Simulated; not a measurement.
## V_O (site 2) in B2O3 (Cmc2_1), charge 0

One charge state (0) of a vacancy in B2O3 (Cmc2_1), run in a cell of 80 host atoms with 1 O taken out.

Main program and level: unnamed code; plane-wave PAW DFT, PBEsol; relaxation and single points of a defect supercell.

## 1. Starting point

The cell holds 79 atoms: 32 B and 47 O. Cell: a = 9.090 Å, b = 9.090 Å, c = 8.269 Å, α = 90.0°, β = 90.0°, γ = 61.2°. It derives from B2O3 (space group Cmc2_1). Nearest the centre at fractional (0.540, 0.670, 0.459): B61 at 1.50 Å, B72 at 1.51 Å, B32 at 1.51 Å, O75 at 2.37 Å, O69 at 2.39 Å, O79 at 2.39 Å, O49 at 2.40 Å, O29 at 2.40 Å.

Structure file:

```xyz
79
Lattice="7.8261 -4.6243 0.0000 7.8261 4.6243 0.0000 0.0000 0.0000 8.2688" Properties=species:S:1:pos:R:3 pbc="T T T"
B     1.2924    0.7344    2.3471
B     6.5338   -0.7344    0.2799
B     1.2924   -0.7344    0.2799
B     6.5338    0.7344    2.3471
O     3.9131   -1.1800    2.0672
O     3.9131    1.1800    0.0000
O     6.1873   -0.6025    1.7307
O     1.6388    0.6025    3.7979
O     6.1873    0.6025    3.7979
O     1.6388   -0.6025    1.7307
B     1.2924    0.7344    6.4815
B     6.5338   -0.7344    4.4143
B     1.2924   -0.7344    4.4143
B     6.5338    0.7344    6.4815
O     3.9131   -1.1800    6.2017
O     3.9131    1.1800    4.1345
O     6.1873   -0.6025    5.8651
O     1.6388    0.6025    7.9323
O     6.1873    0.6025    7.9323
O     1.6388   -0.6025    5.8651
B     5.2055    3.0465    2.3471
B    10.4468    1.5777    0.2799
B     5.2055    1.5777    0.2799
B    10.4468    3.0465    2.3471
O     7.8261    1.1321    2.0672
O     7.8261    3.4922    0.0000
O    10.1004    1.7096    1.7307
O     5.5519    2.9146    3.7979
O    10.1004    2.9146    3.7979
O     5.5519    1.7096    1.7307
B     5.2055    3.0465    6.4815
B    10.4468    1.5777    4.4143
B     5.2055    1.5777    4.4143
B    10.4468    3.0465    6.4815
O     7.8261    1.1321    6.2017
O     7.8261    3.4922    4.1345
O    10.1004    1.7096    5.8651
O     5.5519    2.9146    7.9323
O    10.1004    2.9146    7.9323
O     5.5519    1.7096    5.8651
B     5.2055   -1.5777    2.3471
B    10.4468   -3.0465    0.2799
B     5.2055   -3.0465    0.2799
B    10.4468   -1.5777    2.3471
O     7.8261   -3.4922    2.0672
O     7.8261   -1.1321    0.0000
O    10.1004   -2.9146    1.7307
O     5.5519   -1.7096    3.7979
O    10.1004   -1.7096    3.7979
O     5.5519   -2.9146    1.7307
B     5.2055   -1.5777    6.4815
B    10.4468   -3.0465    4.4143
B     5.2055   -3.0465    4.4143
B    10.4468   -1.5777    6.4815
O     7.8261   -3.4922    6.2017
O     7.8261   -1.1321    4.1345
O    10.1004   -2.9146    5.8651
O     5.5519   -1.7096    7.9323
O    10.1004   -1.7096    7.9323
O     5.5519   -2.9146    5.8651
B     9.1185    0.7344    2.3471
B    14.3599   -0.7344    0.2799
B     9.1185   -0.7344    0.2799
B    14.3599    0.7344    2.3471
O    11.7392   -1.1800    2.0672
O    11.7392    1.1800    0.0000
O    14.0134   -0.6025    1.7307
O    14.0134    0.6025    3.7979
O     9.4650   -0.6025    1.7307
B     9.1185    0.7344    6.4815
B    14.3599   -0.7344    4.4143
B     9.1185   -0.7344    4.4143
B    14.3599    0.7344    6.4815
O    11.7392   -1.1800    6.2017
O    11.7392    1.1800    4.1345
O    14.0134   -0.6025    5.8651
O     9.4650    0.6025    7.9323
O    14.0134    0.6025    7.9323
O     9.4650   -0.6025    5.8651
```

Known beforehand: the electronic dielectric constant, (3.12, 2.97, 3.02), and the static one, (6.32, 6.24, 6.26), computed on the host (DFPT, PBEsol).

The cell's shortest repeat is 8.3 Å.

## 2. Relaxing the atoms, PBEsol

Each atom starts 0.05 Å or so off its site in a random direction. Forces are taken at one point at (¼, ¼, ¼).

q0.relax/input.yaml

```yaml
crystal:
  lattice:
    - [3.91306826, -2.31212515, 0.0]
    - [3.91306826, 2.31212515, 0.0]
    - [0.0, 0.0, 4.13440522]
  atoms:
    - { symbol: B, position: [0.0063255, 0.32394845, 0.567691] }
    - { symbol: B, position: [0.9936745, 0.67605155, 0.067691] }
    - { symbol: B, position: [0.32394845, 0.0063255, 0.067691] }
    - { symbol: B, position: [0.67605155, 0.9936745, 0.567691] }
    - { symbol: O, position: [0.75518604, 0.24481396, 0.50001086] }
    - { symbol: O, position: [0.24481396, 0.75518604, 1.086e-05] }
    - { symbol: O, position: [0.92088681, 0.66030242, 0.41860456] }
    - { symbol: O, position: [0.07911319, 0.33969758, 0.91860456] }
    - { symbol: O, position: [0.66030242, 0.92088681, 0.91860456] }
    - { symbol: O, position: [0.33969758, 0.07911319, 0.41860456] }
  supercell: [2, 2, 2]
  defects: [{ vacancy: 67 }]
basis:
  ecutwfc: 420
  xc_grid: 2
hamiltonian:
  xc: pbesol
kpoints:
  mp_grid: { grid: [1, 1, 1], shift: [0.25, 0.25, 0.25] }
scf:
  occupations: { method: fixed }
  max_iter: 80
output:
  forces: true
  charged_corrections: { epsilon: [3.12, 2.97, 3.02], static_epsilon: [6.32, 6.24, 6.26] }
relax:
  f_tol: 0.01
  max_steps: 80
  random_displacement: { amplitude: 0.05, seed: 7654 }
checkpoint:
  write: "../q0.relax.run"
  compress: false
  write_wavefunctions: true
  write_every: 100000
```

Launch:

```bash
$ dft run input.yaml --threads 2 --pin off --max-ram 3768MiB --backend cpu --events-out ev --progress --plain --runs-dir out
```

Numbers of over 12 decimals in the logs are rounded to 6 here.

The program printed:

```text
[... repeated set-up lines and file paths are left out, and long positions are rounded to six places ...]
Engine: dft, aarch64-unknown-linux-gnu
Pseudopotentials: kind: paw
Pseudopotential: B, paw, valence charge 3, recommended cutoff 420 eV (normal), B.paw
Pseudopotential: O, paw, valence charge 6, recommended cutoff 420 eV (normal), O.paw
Functional definition: PBEsol
  exchange = pbesol_x
  correlation = pbesol_c
Crystal: 79 atoms, lattice volume = 598.497 Å³
Basis set: ecut = 420 eV, 11727 PW (Γ), exchange–correlation on 128×128×120 points (8 copies of the dense FFT grid, shifted against one another)
Bands: 268, of which v1, the nominal top of the filled ones, is band 189 counted from 1 (188 counted from 0)
Symmetry: 1 space group operations
k-points: 1
Non-local potential: B, projectors of the file, l = 0: 2, l = 1: 2, l = 2: 1
Non-local potential: O, projectors of the file, l = 0: 2, l = 1: 2, l = 2: 1
PAW form: soft (Blöchl's): semilocal exchange-correlation on the pseudo side does not see the compensation charge
PAW frozen core: B, regenerated for the run's functional, and the local potential with it (the file was generated under x = pbe(κ = 0.804, μ = 0.219515), c = pbe(β = 0.066725))
PAW frozen core: O, regenerated for the run's functional, and the local potential with it (the file was generated under x = pbe(κ = 0.804, μ = 0.219515), c = pbe(β = 0.066725))
PAW one-centre angular grid: B, 110 points (default); XC on 64 Gauss nodes
PAW one-centre angular grid: O, 110 points (default); XC on 64 Gauss nodes
Initial density: superposition of atomic densities (neutral atoms: chi_scale 0, normalization atom), corrected by the library's trained network
Initial wavefunctions: pseudopotential atomic-orbital guess
Functional: x = pbesol(κ = 0.804, μ = 0.123457), c = pbesol(β = 0.046)
SCF iter   1: F=—  HF=-31311.849721 eV  |F-HF|=—  |Δ(HF+E_count)|=         —  Δρ=1.14e-2  dr2=8.49e-1  ethr=1.77e-3  ⟨swp⟩=5.0  Hψ=872  notcnv=0  defer=77
preconditioner: auto → Resta (q_TF=auto, 2.527 Å⁻¹)  ε∞=3.4  [insulator: Δε(μ)=4.361 eV  Ē_g=19.119 eV  n_scr=162 (ndim 8)  ℏωp=29.5 eV  f_vac=0.041  ε∞_Penn≈3.4]
SCF iter   2: F=—  HF=-31311.609466 eV  |F-HF|=—  |Δ(HF+E_count)|=   2.40e-1  Δρ=3.10e-3  dr2=1.09e-1  ethr=2.25e-4  ⟨swp⟩=3.0  Hψ=412  notcnv=0  defer=77
SCF iter   3: F=—  HF=-31311.580080 eV  |F-HF|=—  |Δ(HF+E_count)|=   2.94e-2  Δρ=1.42e-3  dr2=1.92e-2  ethr=2.89e-5  ⟨swp⟩=4.0  Hψ=356  notcnv=0  defer=77
SCF iter   4: F=—  HF=-31311.573596 eV  |F-HF|=—  |Δ(HF+E_count)|=   6.48e-3  Δρ=3.46e-4  dr2=6.76e-4  ethr=5.08e-6  ⟨swp⟩=4.0  Hψ=504  notcnv=0  defer=77
SCF iter   5: F=—  HF=-31311.574080 eV  |F-HF|=—  |Δ(HF+E_count)|=   4.84e-4  Δρ=2.03e-4  dr2=1.75e-4  ethr=1.79e-7  ⟨swp⟩=2.0  Hψ=351  notcnv=0  defer=77
SCF iter   6: F=—  HF=-31311.574052 eV  |F-HF|=—  |Δ(HF+E_count)|=   2.79e-5  Δρ=4.53e-5  dr2=1.11e-5  ethr=4.62e-8  ⟨swp⟩=2.0  Hψ=351  notcnv=0  defer=77
SCF iter   7: F=-31311.574060 eV  HF=-31311.574059 eV  |F-HF|=9.89e-8  |Δ(HF+E_count)|=   7.11e-6  Δρ=1.24e-5  dr2=9.05e-7  ethr=6.61e-10  ⟨swp⟩=4.0  Hψ=733  notcnv=0
SCF 1 converged in 7 iterations: F = -31311.574060 eV  dr2 = 9.05e-7
  greatest PAW one-centre occupation: 0.865 electrons in one spin orbital (limit 2), on the O atom at site 15 (counted from 0), in its partial waves of l = 0
relax step   1: F+E_penalty+E_count = -31311.57405955 eV  Δ(F+E_penalty+E_count) = +0.000e0 eV  max|allowed force component| = 3.175e0 eV/Å  Δτ_max = 0.0000 Å  (7 SCF iters, dr2 threshold 2.50e-6 eV, accepted)
[... the SCF cycles and remarks between the steps are left out from here to the last step ...]
relax step   2: F+E_penalty+E_count = -31313.47202847 eV  Δ(F+E_penalty+E_count) = -1.898e0 eV  max|allowed force component| = 1.361e0 eV/Å  Δτ_max = 0.0970 Å  (5 SCF iters, dr2 threshold 1.00e-4 eV, accepted)
relax step   3: F+E_penalty+E_count = -31314.16890934 eV  Δ(F+E_penalty+E_count) = -6.969e-1 eV  max|allowed force component| = 1.165e0 eV/Å  Δτ_max = 0.2000 Å  (6 SCF iters, dr2 threshold 1.00e-4 eV, accepted)
relax step   4: F+E_penalty+E_count = -31314.25238008 eV  Δ(F+E_penalty+E_count) = -8.347e-2 eV  max|allowed force component| = 7.854e-1 eV/Å  Δτ_max = 0.1531 Å  (5 SCF iters, dr2 threshold 1.00e-4 eV, accepted)
relax step   5: F+E_penalty+E_count = -31314.24635475 eV  Δ(F+E_penalty+E_count) = +6.025e-3 eV  max|allowed force component| = 6.497e-1 eV/Å  Δτ_max = 0.1204 Å  (5 SCF iters, dr2 threshold 1.00e-4 eV, rejected (line search))
relax step   6: F+E_penalty+E_count = -31314.29076488 eV  Δ(F+E_penalty+E_count) = -3.838e-2 eV  max|allowed force component| = 1.458e-1 eV/Å  Δτ_max = 0.0602 Å  (7 SCF iters, accepted)
relax step   7: F+E_penalty+E_count = -31314.29598350 eV  Δ(F+E_penalty+E_count) = -5.219e-3 eV  max|allowed force component| = 1.254e-1 eV/Å  Δτ_max = 0.0147 Å  (5 SCF iters, dr2 threshold 1.33e-6 eV, accepted)
relax step   8: F+E_penalty+E_count = -31314.29819352 eV  Δ(F+E_penalty+E_count) = -2.210e-3 eV  max|allowed force component| = 4.794e-2 eV/Å  Δτ_max = 0.0174 Å  (5 SCF iters, dr2 threshold 9.82e-7 eV, accepted)
relax step   9: F+E_penalty+E_count = -31314.29856265 eV  Δ(F+E_penalty+E_count) = -3.691e-4 eV  max|allowed force component| = 3.128e-2 eV/Å  Δτ_max = 0.0065 Å  (5 SCF iters, dr2 threshold 3.36e-7 eV, accepted)
relax step  10: F+E_penalty+E_count = -31314.29870763 eV  Δ(F+E_penalty+E_count) = -1.450e-4 eV  max|allowed force component| = 8.742e-3 eV/Å  Δτ_max = 0.0027 Å  (4 SCF iters, dr2 threshold 1.43e-7 eV, accepted)
iter 1 solved again at ethr=3.39e-11 eV; its pass at ethr=3.10e-3 eV (dr2=1.28e-7 eV) is discarded
SCF iter   1: F=—  HF=-31314.298727 eV  |F-HF|=—  |Δ(HF+E_count)|=         —  Δρ=5.76e-6  dr2=1.28e-7  ethr=3.39e-11  ⟨swp⟩=1.0  Hψ=610  notcnv=0  defer=71
SCF iter   2: F=-31314.298708 eV  HF=-31314.298708 eV  |F-HF|=6.03e-9  |Δ(HF+E_count)|=   1.97e-5  Δρ=2.95e-6  dr2=3.95e-8  ethr=2.65e-11  ⟨swp⟩=2.0  Hψ=794  notcnv=0
SCF 11 converged in 2 iterations: F = -31314.298708 eV  dr2 = 3.95e-8
relax step  11: F+E_penalty+E_count = -31314.29870765 eV  Δ(F+E_penalty+E_count) = -2.566e-8 eV  max|allowed force component| = 8.721e-3 eV/Å  Δτ_max = 0.0000 Å  (2 SCF iters, accepted)
NSCF: frozen V_eff on 1 k-points
the band table was solved once a step of the walk had ended and its energy, with any forces and stress, was formed, with the checks that follow a solve (1358 applications of the Hamiltonian). They found nothing against the state; [...]
SCF converged after 2 iterations
Free energy (F): -31314.298708 eV
Harris-Foulkes:  -31314.298708 eV  (|F-HF|=6.03e-9)
Internal energy: -31314.298708 eV  (E = F + TS)
E sigma→0 (E₀):  -31314.298708 eV
Fermi energy:    6.937524 eV
--- Per-component energies (eV) ---
  E_band       = -922.675192
  E_kinetic    = 9901.427658
  E_local      = -19325.415545  (includes V_loc(G=0)·N_el)
  E_nonlocal   = 2639.385409
  E_hartree    = 6641.168167
  E_xc         = -4434.116235
  E_vxc        = -5598.046884  (∫ρ·V_xc dr)
  E_paw        = -9624.433608  (= ΣΔE_a)
  E_vpaw       = -1822.481598  (= ΣTr[D̂ρ^β])
  E_aug_tail   = 0.121043  (compensation charges beyond the density's cutoff)
  E_ewald      = -17114.564877
  E_core_change = 2.129282  (= ΣΔE_core)
  E_smearing   = -0.000000  (= −TS)
  E_closure    = 0.000000  (closes the sum)
  Σ components = -31314.298708   (vs F -31314.298708, Δ=0.00e0)
--- Forces (eV/Å), atoms counted from 1 ---
  atom   1  B      0.00031822    -0.00330878    -0.00081833
  atom   2  B     -0.00164032     0.00044307     0.00034517
  [... 24 atoms left out ...]
  atom  27  O      0.00379697     0.00327367    -0.00354252
  [... 1 atom left out ...]
  atom  29  O      0.00212324    -0.00131051     0.00472670
  [... 2 atoms left out ...]
  atom  32  B      0.00033780    -0.00642178    -0.00624081
  [... 16 atoms left out ...]
  atom  49  O      0.00107955    -0.00043987     0.00207641
  [... 6 atoms left out ...]
  atom  56  O      0.00030733     0.00872170    -0.00315914
  [... 4 atoms left out ...]
  atom  61  B      0.00137585    -0.00699667     0.00474942
  [... 7 atoms left out ...]
  atom  69  O     -0.00113559     0.00282388    -0.00399990
  [... 2 atoms left out ...]
  atom  72  B     -0.00042953    -0.00808508    -0.00289275
  [... 2 atoms left out ...]
  atom  75  O     -0.00236269    -0.00076681     0.00039852
  [... 3 atoms left out ...]
  atom  79  O      0.00356045    -0.00172715    -0.00062444
  max |Σ_I F_I| component: 7.14e-5 eV/Å
--- Band table (eV) ---
  k-point 0: bands = ["-16.1991", "-15.8840", "-15.6023", "-15.3622", [... 260 left out ...] "19.0559", "19.1148", "19.1790", "19.2709"]
--- Relaxed structure (11 steps of the walk, 10 accepted, 0 SCFs on fresh bases) ---
  F+E_penalty+E_count = -31314.29870765 eV   max|allowed force component| = 8.721e-3 eV/Å
  atoms:
    - { symbol: B, position: [0.002915, 0.162349, 0.283115] }
    - { symbol: B, position: [0.497087, 0.338409, 0.035286] }
    [... 24 atoms left out ...]
    - { symbol: O, position: [0.461679, 0.830530, 0.211163] }
    [... 1 atom left out ...]
    - { symbol: O, position: [0.330826, 0.954303, 0.457477] }
    [... 2 atoms left out ...]
    - { symbol: B, position: [0.498354, 0.831748, 0.528739] }
    [... 16 atoms left out ...]
    - { symbol: O, position: [0.826423, 0.464827, 0.457673] }
    [... 6 atoms left out ...]
    - { symbol: O, position: [0.613294, 0.389460, 0.497237] }
    [... 4 atoms left out ...]
    - { symbol: B, position: [0.510393, 0.662358, 0.297868] }
    [... 7 atoms left out ...]
    - { symbol: O, position: [0.670614, 0.543228, 0.211427] }
    [... 2 atoms left out ...]
    - { symbol: B, position: [0.657164, 0.512324, 0.527632] }
    [... 2 atoms left out ...]
    - { symbol: O, position: [0.621766, 0.874108, 0.497390] }
    [... 3 atoms left out ...]
    - { symbol: O, position: [0.667206, 0.542982, 0.705346] }
```

Elapsed: 97 s, on 2 threads of Arm Neoverse V2, shared host; peak memory 1.2 GiB; 3.1 min of CPU time.

The steps of the relaxation:

```csv
step,energy less that of the first step (eV),largest force component (eV/Å)
1,0.0000,3.1754
2,-1.8980,1.3613
3,-2.5948,1.1648
4,-2.6783,0.7854
5,-2.6723,0.6497
6,-2.7167,0.1458
7,-2.7219,0.1254
8,-2.7241,0.0479
9,-2.7245,0.0313
10,-2.7246,0.0087
11,-2.7246,0.0087
```

Relaxation step 5 was tried and not accepted.

The atoms that moved most (Å, from the sites as typed, ahead of the random displacement, the mean shift of all atoms taken out):

```csv
atom,dx,dy,dz,length
O25,0.053,-0.020,0.158,0.168
B61,0.060,-0.034,0.113,0.132
O56,0.022,0.095,-0.026,0.101
B72,0.034,0.063,-0.054,0.089
B32,-0.037,-0.038,-0.045,0.070
O29,-0.043,-0.034,-0.018,0.057
O30,0.052,0.001,0.000,0.052
O37,-0.028,-0.008,-0.038,0.048
```

The largest force component ends at 0.0087 eV/Å, within the tolerance of 0.01 eV/Å. The energy fell by 2.72 eV, counted from the randomly displaced start.

The atoms nearest to the centre after the run:

```csv
atom,distance (Å)
B61,1.369
B72,1.427
B32,1.451
O25,2.289
O56,2.323
O75,2.333
O79,2.350
O29,2.356
O49,2.363
O69,2.371
O37,2.389
```

(Part 1 of 2 ends here.)

[Logs are printed without paths, hosts, clocks, repeated set-up lines and the standing remarks that a program may print on its own settings, such as how far it seeks lower states.]

[Hosts, paths, dates, database ids (printed as entryN), source tags and the programs' standing remarks are cut or masked in the printed files.]

[A defect's name tells the site on which it was built; relaxed atoms can leave that site.]

[For some hosts the program warned that the k-mesh of the response run may be too coarse for force constants and the static dielectric constant; such warnings are not shown here.]
